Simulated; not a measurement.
# Ba2CuTeO6: parallel and opposed starts, part 2 of 3

Does Ba2CuTeO6 prefer parallel or opposed moments?

Plane-wave spin-polarised DFT; first run at PBEsol with U = 6 eV on Cu d; each input names its own settings.

So far, largest site moment (μB): step 2 (start 1: ferro ++) 0.629; step 3 (order 2, typed as antiferro +−) 0.621.

### Step 4. Start 3: antiferro q=(1/2,0,0) +−+−

Level of this step: PBEsol with U = 6 eV on Cu d; plane-wave spin-polarised DFT, collinear, default PAW files, self-consistent single point.

Wavevectors q are in fractions of the reciprocal vectors of the first cell as typed.

To compare like with like, the orbital state of the lowest run so far is carried over.

This order needs a doubled cell of 40 atoms.

Contents of input.yaml:

```yaml
crystal:
  lattice:
    - [11.4799443194, 0.0, 0.0]
    - [-2.8673189873, 5.1303500474, 0.0]
    - [-0.0145053807, -3.1285267999, 9.6498166835]
  atoms:
    - { symbol: Ba, position: [0.06444487, 0.25741334, 0.37590949] }
    - { symbol: Ba, position: [0.56444487, 0.25741334, 0.37590949] }
    - { symbol: Ba, position: [0.43555513, 0.74258666, 0.62409051] }
    - { symbol: Ba, position: [0.93555513, 0.74258666, 0.62409051] }
    - { symbol: Ba, position: [0.358326065, 0.43143352, 0.14667728] }
    - { symbol: Ba, position: [0.858326065, 0.43143352, 0.14667728] }
    - { symbol: Ba, position: [0.141673935, 0.56856648, 0.85332272] }
    - { symbol: Ba, position: [0.641673935, 0.56856648, 0.85332272] }
    - { symbol: Cu, position: [0.29614025, 0.18610233, 0.78320736], spin: 1.0 }
    - { symbol: Cu, position: [0.79614025, 0.18610233, 0.78320736], spin: -1.0 }
    - { symbol: Cu, position: [0.20385975, 0.81389767, 0.21679264], spin: 1.0 }
    - { symbol: Cu, position: [0.70385975, 0.81389767, 0.21679264], spin: -1.0 }
    - { symbol: Te, position: [0.0, 0.0, 0.0] }
    - { symbol: Te, position: [0.5, 0.0, 0.0] }
    - { symbol: Te, position: [0.25, 0.0, 0.5] }
    - { symbol: Te, position: [0.75, 0.0, 0.5] }
    - { symbol: O, position: [0.18191012, 0.7286449, 0.59540379] }
    - { symbol: O, position: [0.68191012, 0.7286449, 0.59540379] }
    - { symbol: O, position: [0.31808988, 0.2713551, 0.40459621] }
    - { symbol: O, position: [0.81808988, 0.2713551, 0.40459621] }
    - { symbol: O, position: [0.143416795, 0.09686313, 0.88666504] }
    - { symbol: O, position: [0.643416795, 0.09686313, 0.88666504] }
    - { symbol: O, position: [0.084456955, 0.79250461, 0.36682444] }
    - { symbol: O, position: [0.584456955, 0.79250461, 0.36682444] }
    - { symbol: O, position: [0.406555005, 0.6320427, 0.87661663] }
    - { symbol: O, position: [0.906555005, 0.6320427, 0.87661663] }
    - { symbol: O, position: [0.09655616, 0.89909109, 0.10928847] }
    - { symbol: O, position: [0.59655616, 0.89909109, 0.10928847] }
    - { symbol: O, position: [0.31216744, 0.79255499, 0.36802349] }
    - { symbol: O, position: [0.81216744, 0.79255499, 0.36802349] }
    - { symbol: O, position: [0.40344384, 0.10090891, 0.89071153] }
    - { symbol: O, position: [0.90344384, 0.10090891, 0.89071153] }
    - { symbol: O, position: [0.415543045, 0.20749539, 0.63317556] }
    - { symbol: O, position: [0.915543045, 0.20749539, 0.63317556] }
    - { symbol: O, position: [0.356583205, 0.90313687, 0.11333496] }
    - { symbol: O, position: [0.856583205, 0.90313687, 0.11333496] }
    - { symbol: O, position: [0.093444995, 0.3679573, 0.12338337] }
    - { symbol: O, position: [0.593444995, 0.3679573, 0.12338337] }
    - { symbol: O, position: [0.18783256, 0.20744501, 0.63197651] }
    - { symbol: O, position: [0.68783256, 0.20744501, 0.63197651] }
magnetization:
  spin_polarized: true
kpoints:
  mp_grid: { grid: [3, 6, 4] }
hamiltonian:
  xc: pbesol
  hubbard:
    occupation_matrices:
      a4_more:
        matrix:
          - [0.997, 0.0002, -0.0005, -0.0003, 0.0001]
          - [0.0002, 0.9916, 0.0001, 0.0, -0.0045]
          - [-0.0005, 0.0001, 0.994, -0.0043, 0.0]
          - [-0.0003, 0.0, -0.0043, 0.9931, -0.0001]
          - [0.0001, -0.0045, 0.0, -0.0001, 0.9949]
      a4_less:
        matrix:
          - [0.9967, 0.0031, -0.0006, -0.0005, 0.0017]
          - [0.0031, 0.5495, 0.0009, -0.0022, -0.248]
          - [-0.0006, 0.0009, 0.9929, -0.0054, 0.0004]
          - [-0.0005, -0.0022, -0.0054, 0.9922, -0.0014]
          - [0.0017, -0.248, 0.0004, -0.0014, 0.8608]
      a5_more:
        matrix:
          - [0.997, 0.0002, -0.0005, -0.0003, 0.0001]
          - [0.0002, 0.9916, 0.0001, 0.0, -0.0045]
          - [-0.0005, 0.0001, 0.994, -0.0043, 0.0]
          - [-0.0003, 0.0, -0.0043, 0.9931, -0.0001]
          - [0.0001, -0.0045, 0.0, -0.0001, 0.9949]
      a5_less:
        matrix:
          - [0.9967, 0.0031, -0.0006, -0.0005, 0.0017]
          - [0.0031, 0.5495, 0.0009, -0.0022, -0.248]
          - [-0.0006, 0.0009, 0.9929, -0.0054, 0.0004]
          - [-0.0005, -0.0022, -0.0054, 0.9922, -0.0014]
          - [0.0017, -0.248, 0.0004, -0.0014, 0.8608]
    sites:
      - { site: 8, l: d, u_eff: 6.0, starting_ns: [{ spin: up, occupation_matrix: a4_more }, { spin: down, occupation_matrix: a4_less }] }
      - { site: 9, l: d, u_eff: 6.0, starting_ns: [{ spin: up, occupation_matrix: a4_less }, { spin: down, occupation_matrix: a4_more }] }
      - { site: 10, l: d, u_eff: 6.0, starting_ns: [{ spin: up, occupation_matrix: a5_more }, { spin: down, occupation_matrix: a5_less }] }
      - { site: 11, l: d, u_eff: 6.0, starting_ns: [{ spin: up, occupation_matrix: a5_less }, { spin: down, occupation_matrix: a5_more }] }
    projectors: ortho-atomic
scf:
  occupations: { method: fermi_dirac, width: 0.1 }
  lower_state_search: "off"
checkpoint:
  write: ground.run
  compress: false
  write_wavefunctions: false
  write_every: 100000
```

Run with:

```console
$ dft run input.yaml --threads 32 --pin off --max-ram 92160MiB --backend cuda --events-out ev --progress --plain --runs-dir out --max-vram 78GiB
```

Numbers of over 12 decimals in the logs are rounded to 6 here.

What it wrote:

```text
[...]
concurrent solve slots: 26 of 32 are kept, ahead of what memory takes: no pass of the eigensolver takes more rounds on 26
[...]
Crystal: 40 atoms, lattice volume = 568.337 Å³
Basis set: ecut = 420 eV, 11105 PW (Γ)
Bands: 224, of which v1, the nominal top of the filled ones, is band 182 counted from 1 (181 counted from 0)
Symmetry: 2 space group operations
[...]
Free energy (F): -114330.922754 eV
[...]
Internal energy: -114330.916160 eV  (E = F + TS)
E sigma→0 (E₀):  -114330.919457 eV
Entropy (-TS):   -0.006594 eV (-0.165 meV/atom)
Fermi energy:    10.079758 eV
[...]
--- Specified on-site occupations, and those of the state reported ---
  electrons in the specified blocks: 37.4508 specified, 37.4464 found
[...]
Occupation matrices written to <dir>
[key lines of the parts left out:]
SCF converged after 18 iterations
Magnetization: -0.0000 μB (182.0000 up, 182.0000 down)
```

Elapsed: 6.8 s, on 1 × NVIDIA GB200 with 32 threads of Arm Neoverse V2, shared host; peak memory 2.7 GiB; 1.7 min of CPU time.

Site moment by element, in μB:

```csv
element,atoms,mean,spread (r.m.s.),least,largest
Ba,8,0.000,0.000,0.000,0.000
Cu,4,0.000,0.621,-0.621,0.621
Te,4,0.000,0.001,-0.001,0.001
O,24,0.000,0.058,-0.096,0.096
```

The atoms farthest from the mean of their element:

```csv
atom,"x, y, z (Å)",site moment (μB)
Cu12,"5.74, 3.50, 2.09",-0.621
Cu11,"0.00, 3.50, 2.09",0.621
Cu10,"8.59, -1.50, 7.56",-0.621
Cu9,"2.85, -1.50, 7.56",0.621
O23,"-1.31, 2.92, 3.54",0.096
O33,"4.17, -0.92, 6.11",0.096
O34,"9.91, -0.92, 6.11",-0.096
O24,"4.43, 2.92, 3.54",-0.096
```

The run ends antiferromagnetic, with moments up to 0.621 μB, 0.839 meV an atom below the first run in free energy.

### Step 5. Start 4: antiferro q=(1/2,0,0) +−−+

The density is converged from the given moments; the state reached depends on that start.

The shells start from the occupation matrices of the lowest run so far, in the hope that the orders share one orbital state.

This order needs a doubled cell of 40 atoms.

input.yaml: that of step 4 with these lines changed.

```diff
@@ -16,4 +16,4 @@
     - { symbol: Cu, position: [0.79614025, 0.18610233, 0.78320736], spin: -1.0 }
-    - { symbol: Cu, position: [0.20385975, 0.81389767, 0.21679264], spin: 1.0 }
-    - { symbol: Cu, position: [0.70385975, 0.81389767, 0.21679264], spin: -1.0 }
+    - { symbol: Cu, position: [0.20385975, 0.81389767, 0.21679264], spin: -1.0 }
+    - { symbol: Cu, position: [0.70385975, 0.81389767, 0.21679264], spin: 1.0 }
     - { symbol: Te, position: [0.0, 0.0, 0.0] }
@@ -85,4 +85,4 @@
       - { site: 9, l: d, u_eff: 6.0, starting_ns: [{ spin: up, occupation_matrix: a4_less }, { spin: down, occupation_matrix: a4_more }] }
-      - { site: 10, l: d, u_eff: 6.0, starting_ns: [{ spin: up, occupation_matrix: a5_more }, { spin: down, occupation_matrix: a5_less }] }
-      - { site: 11, l: d, u_eff: 6.0, starting_ns: [{ spin: up, occupation_matrix: a5_less }, { spin: down, occupation_matrix: a5_more }] }
+      - { site: 10, l: d, u_eff: 6.0, starting_ns: [{ spin: up, occupation_matrix: a5_less }, { spin: down, occupation_matrix: a5_more }] }
+      - { site: 11, l: d, u_eff: 6.0, starting_ns: [{ spin: up, occupation_matrix: a5_more }, { spin: down, occupation_matrix: a5_less }] }
     projectors: ortho-atomic
```

What it wrote:

```text
[...]
Crystal: 40 atoms, lattice volume = 568.337 Å³
Basis set: ecut = 420 eV, 11105 PW (Γ)
Bands: 224, of which v1, the nominal top of the filled ones, is band 182 counted from 1 (181 counted from 0)
Symmetry: 2 space group operations
[...]
k-points: 38 of 72
[...]
Free energy (F): -114330.964736 eV
[...]
Internal energy: -114330.960748 eV  (E = F + TS)
E sigma→0 (E₀):  -114330.962742 eV
Entropy (-TS):   -0.003989 eV (-0.100 meV/atom)
Fermi energy:    10.129875 eV
[...]
--- Specified on-site occupations, and those of the state reported ---
  electrons in the specified blocks: 37.4508 specified, 37.4624 found
[...]
Occupation matrices written to <dir>
[key lines of the parts left out:]
SCF converged after 18 iterations
Magnetization: 0.0000 μB (182.0000 up, 182.0000 down)
```

The job ended after 7.5 s (1 × NVIDIA GB200 with 32 threads; peak memory 2.7 GiB; 1.8 min of CPU time).

The run ends antiferromagnetic, with moments up to 0.614 μB, 1.89 meV an atom below the first run in free energy.

### Step 6. Run 5 (antiferro q=(0,1/2,1/2) +−−+)

To compare like with like, the orbital state of the lowest run so far is carried over.

The cell is doubled to 40 atoms to hold this order.

This run holds the same structure in another cell (a 11.480 → 5.740 Å, b 5.877 → 11.754 Å, c 10.144 → 10.268 Å, α 105.6 → 72.1°, β 90.1 → 106.3°).

Contents of input.yaml:

```yaml
crystal:
  lattice:
    - [5.7399721597, 0.0, 0.0]
    - [-5.7346379746, 10.2607000948, 0.0]
    - [-2.881824368, 2.0018232475, 9.6498166835]
  atoms:
    - { symbol: Ba, position: [0.12888974, 0.940751925, 0.37590949] }
    - { symbol: Ba, position: [0.12888974, 0.440751925, 0.37590949] }
    - { symbol: Ba, position: [0.87111026, 0.059248075, 0.62409051] }
    - { symbol: Ba, position: [0.87111026, 0.559248075, 0.62409051] }
    - { symbol: Ba, position: [0.71665213, 0.14237812, 0.14667728] }
    - { symbol: Ba, position: [0.71665213, 0.64237812, 0.14667728] }
    - { symbol: Ba, position: [0.28334787, 0.85762188, 0.85332272] }
    - { symbol: Ba, position: [0.28334787, 0.35762188, 0.85332272] }
    - { symbol: Cu, position: [0.5922805, 0.701447485, 0.78320736], spin: 1.0 }
    - { symbol: Cu, position: [0.5922805, 0.201447485, 0.78320736], spin: -1.0 }
    - { symbol: Cu, position: [0.4077195, 0.298552515, 0.21679264], spin: -1.0 }
    - { symbol: Cu, position: [0.4077195, 0.798552515, 0.21679264], spin: 1.0 }
    - { symbol: Te, position: [0.0, 0.0, 0.0] }
    - { symbol: Te, position: [0.0, 0.5, 0.0] }
    - { symbol: Te, position: [0.5, 0.75, 0.5] }
    - { symbol: Te, position: [0.5, 0.25, 0.5] }
    - { symbol: O, position: [0.36382024, 0.066620555, 0.59540379] }
    - { symbol: O, position: [0.36382024, 0.566620555, 0.59540379] }
    - { symbol: O, position: [0.63617976, 0.933379445, 0.40459621] }
    - { symbol: O, position: [0.63617976, 0.433379445, 0.40459621] }
    - { symbol: O, position: [0.28683359, 0.605099045, 0.88666504] }
    - { symbol: O, position: [0.28683359, 0.105099045, 0.88666504] }
    - { symbol: O, position: [0.16891391, 0.212840085, 0.36682444] }
    - { symbol: O, position: [0.16891391, 0.712840085, 0.36682444] }
    - { symbol: O, position: [0.81311001, 0.877713035, 0.87661663] }
    - { symbol: O, position: [0.81311001, 0.377713035, 0.87661663] }
    - { symbol: O, position: [0.19311232, 0.39490131, 0.10928847] }
    - { symbol: O, position: [0.19311232, 0.89490131, 0.10928847] }
    - { symbol: O, position: [0.62433488, 0.21226575, 0.36802349] }
    - { symbol: O, position: [0.62433488, 0.71226575, 0.36802349] }
    - { symbol: O, position: [0.80688768, 0.60509869, 0.89071153] }
    - { symbol: O, position: [0.80688768, 0.10509869, 0.89071153] }
    - { symbol: O, position: [0.83108609, 0.787159915, 0.63317556] }
    - { symbol: O, position: [0.83108609, 0.287159915, 0.63317556] }
    - { symbol: O, position: [0.71316641, 0.394900955, 0.11333496] }
    - { symbol: O, position: [0.71316641, 0.894900955, 0.11333496] }
    - { symbol: O, position: [0.18688999, 0.122286965, 0.12338337] }
    - { symbol: O, position: [0.18688999, 0.622286965, 0.12338337] }
    - { symbol: O, position: [0.37566512, 0.78773425, 0.63197651] }
    - { symbol: O, position: [0.37566512, 0.28773425, 0.63197651] }
magnetization:
  spin_polarized: true
kpoints:
  mp_grid: { grid: [6, 3, 3] }
hamiltonian:
  xc: pbesol
  hubbard:
    occupation_matrices:
      a4_more:
        matrix:
          - [0.997, 0.0002, -0.0005, -0.0002, 0.0001]
          - [0.0002, 0.9908, 0.0001, 0.0, -0.005]
          - [-0.0005, 0.0001, 0.9938, -0.0044, 0.0]
          - [-0.0002, 0.0, -0.0044, 0.9931, -0.0001]
          - [0.0001, -0.005, 0.0, -0.0001, 0.9945]
      a4_less:
        matrix:
          - [0.9967, 0.0033, -0.0006, -0.0004, 0.0019]
          - [0.0033, 0.553, 0.0012, -0.0021, -0.247]
          - [-0.0006, 0.0012, 0.9934, -0.005, 0.0006]
          - [-0.0004, -0.0021, -0.005, 0.9924, -0.0013]
          - [0.0019, -0.247, 0.0006, -0.0013, 0.8609]
      a5_more:
        matrix:
          - [0.997, 0.0002, -0.0005, -0.0002, 0.0001]
          - [0.0002, 0.9908, 0.0001, 0.0, -0.005]
          - [-0.0005, 0.0001, 0.9938, -0.0044, 0.0]
          - [-0.0002, 0.0, -0.0044, 0.9931, -0.0001]
          - [0.0001, -0.005, 0.0, -0.0001, 0.9945]
      a5_less:
        matrix:
          - [0.9967, 0.0033, -0.0006, -0.0004, 0.0019]
          - [0.0033, 0.553, 0.0012, -0.0021, -0.247]
          - [-0.0006, 0.0012, 0.9934, -0.005, 0.0006]
          - [-0.0004, -0.0021, -0.005, 0.9924, -0.0013]
          - [0.0019, -0.247, 0.0006, -0.0013, 0.8609]
    sites:
      - { site: 8, l: d, u_eff: 6.0, starting_ns: [{ spin: up, occupation_matrix: a4_more }, { spin: down, occupation_matrix: a4_less }] }
      - { site: 9, l: d, u_eff: 6.0, starting_ns: [{ spin: up, occupation_matrix: a4_less }, { spin: down, occupation_matrix: a4_more }] }
      - { site: 10, l: d, u_eff: 6.0, starting_ns: [{ spin: up, occupation_matrix: a5_less }, { spin: down, occupation_matrix: a5_more }] }
      - { site: 11, l: d, u_eff: 6.0, starting_ns: [{ spin: up, occupation_matrix: a5_more }, { spin: down, occupation_matrix: a5_less }] }
    projectors: ortho-atomic
scf:
  occupations: { method: fermi_dirac, width: 0.1 }
  lower_state_search: "off"
checkpoint:
  write: ground.run
  compress: false
  write_wavefunctions: false
  write_every: 100000
```

What it wrote:

```text
[...]
Crystal: 40 atoms, lattice volume = 568.337 Å³
Basis set: ecut = 420 eV, 11133 PW (Γ)
Bands: 224, of which v1, the nominal top of the filled ones, is band 182 counted from 1 (181 counted from 0)
Symmetry: 2 space group operations
[...]
k-points: 28 of 54
[...]
Free energy (F): -114330.903935 eV
[...]
Internal energy: -114330.896408 eV  (E = F + TS)
E sigma→0 (E₀):  -114330.900172 eV
Entropy (-TS):   -0.007527 eV (-0.188 meV/atom)
Fermi energy:    10.068545 eV
[...]
--- Specified on-site occupations, and those of the state reported ---
  electrons in the specified blocks: 37.4624 specified, 37.4359 found
[...]
Occupation matrices written to <dir>
[key lines of the parts left out:]
SCF converged after 19 iterations
Magnetization: 0.0000 μB (182.0000 up, 182.0000 down)
```

The job ended after 6.1 s (1 × NVIDIA GB200 with 32 threads; peak memory 2.4 GiB; 87 s of CPU time).

The run ends antiferromagnetic, with moments up to 0.624 μB, 0.369 meV an atom below the first run in free energy.

### Step 7. Start 6: antiferro +−

The same order again, its shells started from the orbital state of the lowest run.

Contents of input.yaml:

```yaml
crystal:
  lattice:
    - [5.7399721597, 0.0, 0.0]
    - [-2.8673189873, 5.1303500474, 0.0]
    - [-0.0145053807, -3.1285267999, 9.6498166835]
  atoms:
    - { symbol: Ba, position: [0.12888974, 0.25741334, 0.37590949] }
    - { symbol: Ba, position: [0.87111026, 0.74258666, 0.62409051] }
    - { symbol: Ba, position: [0.71665213, 0.43143352, 0.14667728] }
    - { symbol: Ba, position: [0.28334787, 0.56856648, 0.85332272] }
    - { symbol: Cu, position: [0.5922805, 0.18610233, 0.78320736], spin: 1.0 }
    - { symbol: Cu, position: [0.4077195, 0.81389767, 0.21679264], spin: -1.0 }
    - { symbol: Te, position: [0.0, 0.0, 0.0] }
    - { symbol: Te, position: [0.5, 0.0, 0.5] }
    - { symbol: O, position: [0.36382024, 0.7286449, 0.59540379] }
    - { symbol: O, position: [0.63617976, 0.2713551, 0.40459621] }
    - { symbol: O, position: [0.28683359, 0.09686313, 0.88666504] }
    - { symbol: O, position: [0.16891391, 0.79250461, 0.36682444] }
    - { symbol: O, position: [0.81311001, 0.6320427, 0.87661663] }
    - { symbol: O, position: [0.19311232, 0.89909109, 0.10928847] }
    - { symbol: O, position: [0.62433488, 0.79255499, 0.36802349] }
    - { symbol: O, position: [0.80688768, 0.10090891, 0.89071153] }
    - { symbol: O, position: [0.83108609, 0.20749539, 0.63317556] }
    - { symbol: O, position: [0.71316641, 0.90313687, 0.11333496] }
    - { symbol: O, position: [0.18688999, 0.3679573, 0.12338337] }
    - { symbol: O, position: [0.37566512, 0.20744501, 0.63197651] }
magnetization:
  spin_polarized: true
kpoints:
  mp_grid: { grid: [6, 6, 4] }
hamiltonian:
  xc: pbesol
  hubbard:
    occupation_matrices:
      a4_more:
        matrix:
          - [0.997, 0.0002, -0.0005, -0.0002, 0.0001]
          - [0.0002, 0.9908, 0.0001, 0.0, -0.005]
          - [-0.0005, 0.0001, 0.9938, -0.0044, 0.0]
          - [-0.0002, 0.0, -0.0044, 0.9931, -0.0001]
          - [0.0001, -0.005, 0.0, -0.0001, 0.9945]
      a4_less:
        matrix:
          - [0.9967, 0.0033, -0.0006, -0.0004, 0.0019]
          - [0.0033, 0.553, 0.0012, -0.0021, -0.247]
          - [-0.0006, 0.0012, 0.9934, -0.005, 0.0006]
          - [-0.0004, -0.0021, -0.005, 0.9924, -0.0013]
          - [0.0019, -0.247, 0.0006, -0.0013, 0.8609]
      a5_more:
        matrix:
          - [0.997, 0.0002, -0.0005, -0.0002, 0.0001]
          - [0.0002, 0.9908, 0.0001, 0.0, -0.005]
          - [-0.0005, 0.0001, 0.9938, -0.0044, 0.0]
          - [-0.0002, 0.0, -0.0044, 0.9931, -0.0001]
          - [0.0001, -0.005, 0.0, -0.0001, 0.9945]
      a5_less:
        matrix:
          - [0.9967, 0.0033, -0.0006, -0.0004, 0.0019]
          - [0.0033, 0.553, 0.0012, -0.0021, -0.247]
          - [-0.0006, 0.0012, 0.9934, -0.005, 0.0006]
          - [-0.0004, -0.0021, -0.005, 0.9924, -0.0013]
          - [0.0019, -0.247, 0.0006, -0.0013, 0.8609]
    sites:
      - { site: 4, l: d, u_eff: 6.0, starting_ns: [{ spin: up, occupation_matrix: a4_more }, { spin: down, occupation_matrix: a4_less }] }
      - { site: 5, l: d, u_eff: 6.0, starting_ns: [{ spin: up, occupation_matrix: a5_less }, { spin: down, occupation_matrix: a5_more }] }
    projectors: ortho-atomic
scf:
  occupations: { method: fermi_dirac, width: 0.1 }
  lower_state_search: "off"
checkpoint:
  write: ground.run
  compress: false
  write_wavefunctions: false
  write_every: 100000
```

What it wrote:

```text
[...]
GPU FFT provider: cuFFT
GPU libraries: cuBLAS 13.8.1, cuFFT 12.4.0, cuSOLVER 12.3.2
[...]
Crystal: 20 atoms, lattice volume = 284.168 Å³
Basis set: ecut = 420 eV, 5561 PW (Γ)
Bands: 112, of which v1, the nominal top of the filled ones, is band 91 counted from 1 (90 counted from 0)
Symmetry: 1 space group operations
[...]
Free energy (F): -57165.462956 eV
[...]
Internal energy: -57165.459898 eV  (E = F + TS)
E sigma→0 (E₀):  -57165.461427 eV
Entropy (-TS):   -0.003058 eV (-0.153 meV/atom)
Fermi energy:    10.080401 eV
[...]
--- Specified on-site occupations, and those of the state reported ---
  electrons in the specified blocks: 18.7312 specified, 18.7254 found
[...]
Occupation matrices written to <dir>
[key lines of the parts left out:]
SCF converged after 19 iterations
Magnetization: 0.0000 μB (91.0000 up, 91.0000 down)
```

It took 8.5 s on 1 × NVIDIA GB200 with 32 threads; peak memory 1.8 GiB; 2.6 min of CPU time.

The run ends antiferromagnetic, with moments up to 0.621 μB, 0.918 meV an atom below the first run in free energy.

It ends on the same state as the earlier run of this order.

(Part 2 of 3 ends here.)

[Logs and program files are shortened in this print: banners, set-up blocks, solver, clock and traceback lines can be left out without a mark of their own.]

[Logs are printed without paths, hosts, clocks, repeated set-up lines and the standing remarks that a program may print on its own settings, such as how far it seeks lower states.]

[Hosts, paths, dates, database ids (printed as entryN), source tags and the programs' standing remarks are cut or masked in the printed files.]

[Where a cell is said to come from a database of computed structures, the database is the Materials Project.]
